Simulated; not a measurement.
# GaN (F-43m): ε∞ across the axis, mean against strain, fitted and tested on a withheld row

System: GaN (F-43m), 1 N and 1 Ga in the cell. From the study “GaN (F-43m) under biaxial strain in the (111) plane”.

Method: DFT LDA, scalar-relativistic, plane waves, PAW; PAW set soft_1. Settings shared by all rows: cutoff 420 eV. The PAW files were made for PBE; the program adapts parts of them to the functional of the run, but their partial waves stay those of PBE, an approximation that was not tested in this session. Only the zone centre was solved, so an instability at another wavevector cannot show here.

Stress is positive in compression; energies are extrapolated to zero smearing, and E0 is that at rest; the axis is the normal of the plane; the edges not held and the atoms are relaxed in each cell.

The table, with one value held back:

```csv
strain (%),"ε∞ across the axis, mean"
-4,?
-3,5.4721
-2,5.5533
-1,5.6492
0,5.7577
1,5.8864
2,6.0296
3,6.1908
4,6.3705
```

**Question.** Choose a law, fit it, and give the withheld ε∞ across the axis, mean (strain = -4 %).

**Law.** No simple law fixes how ε∞ follows the strain; it is smooth while the state stays the same, so a cubic is fitted. In symbols, ε∞ = c0 + c1 x + c2 x² + c3 x³, x in %.

**Fit.** Least squares on 8 rows gives c0 = 5.7591, c1 = 0.11856, c2 = 0.0080479 and c3 = 1.3232e-4.

```
strain (%)  computed      fit  computed − fit
        -3    5.4721  5.47228        -0.00018
        -2    5.5533  5.55311         0.00019
        -1    5.6492  5.64846         0.00074
         0    5.7577  5.75910        -0.00140
         1    5.8864  5.88584         0.00056
         2    6.0296  6.02947         0.00013
         3    6.1908  6.19078         0.00002
         4    6.3705  6.37057        -0.00007
```

At zero strain ε∞ changes by 2.06 % for each percent of strain.

**Prediction.** At strain = -4 % the law predicts 5.40516. The computed value is 5.4050, 0.00016 below the prediction (under 0.1 % of it). The row lies beyond the fitted rows, so this is an extrapolation. The miss is smaller than the rms residual of the fit, 0.00060.

Measured cost of this study's runs, whether or not they are used above (LDA, GaN, 2 atoms, cutoff 420 eV), all on 4 threads of Intel Xeon at 2.70GHz, shared host:

| run | k-mesh | runs | wall time |
| --- | --- | --- | --- |
| cell relaxation | 10×10×10 | 1 | 7.2 s |
| cell relaxation | 12×12×12 | 9 | 2.4 to 16 s each |
| DFPT phonons | 12×12×12 | 9 | 28 to 41 s each |

[Logs are printed without paths, hosts, clocks, repeated set-up lines and the standing remarks that a program may print on its own settings, such as how far it seeks lower states.]

[Hosts, paths, dates, database ids (printed as entryN), source tags and the programs' standing remarks are cut or masked in the printed files.]
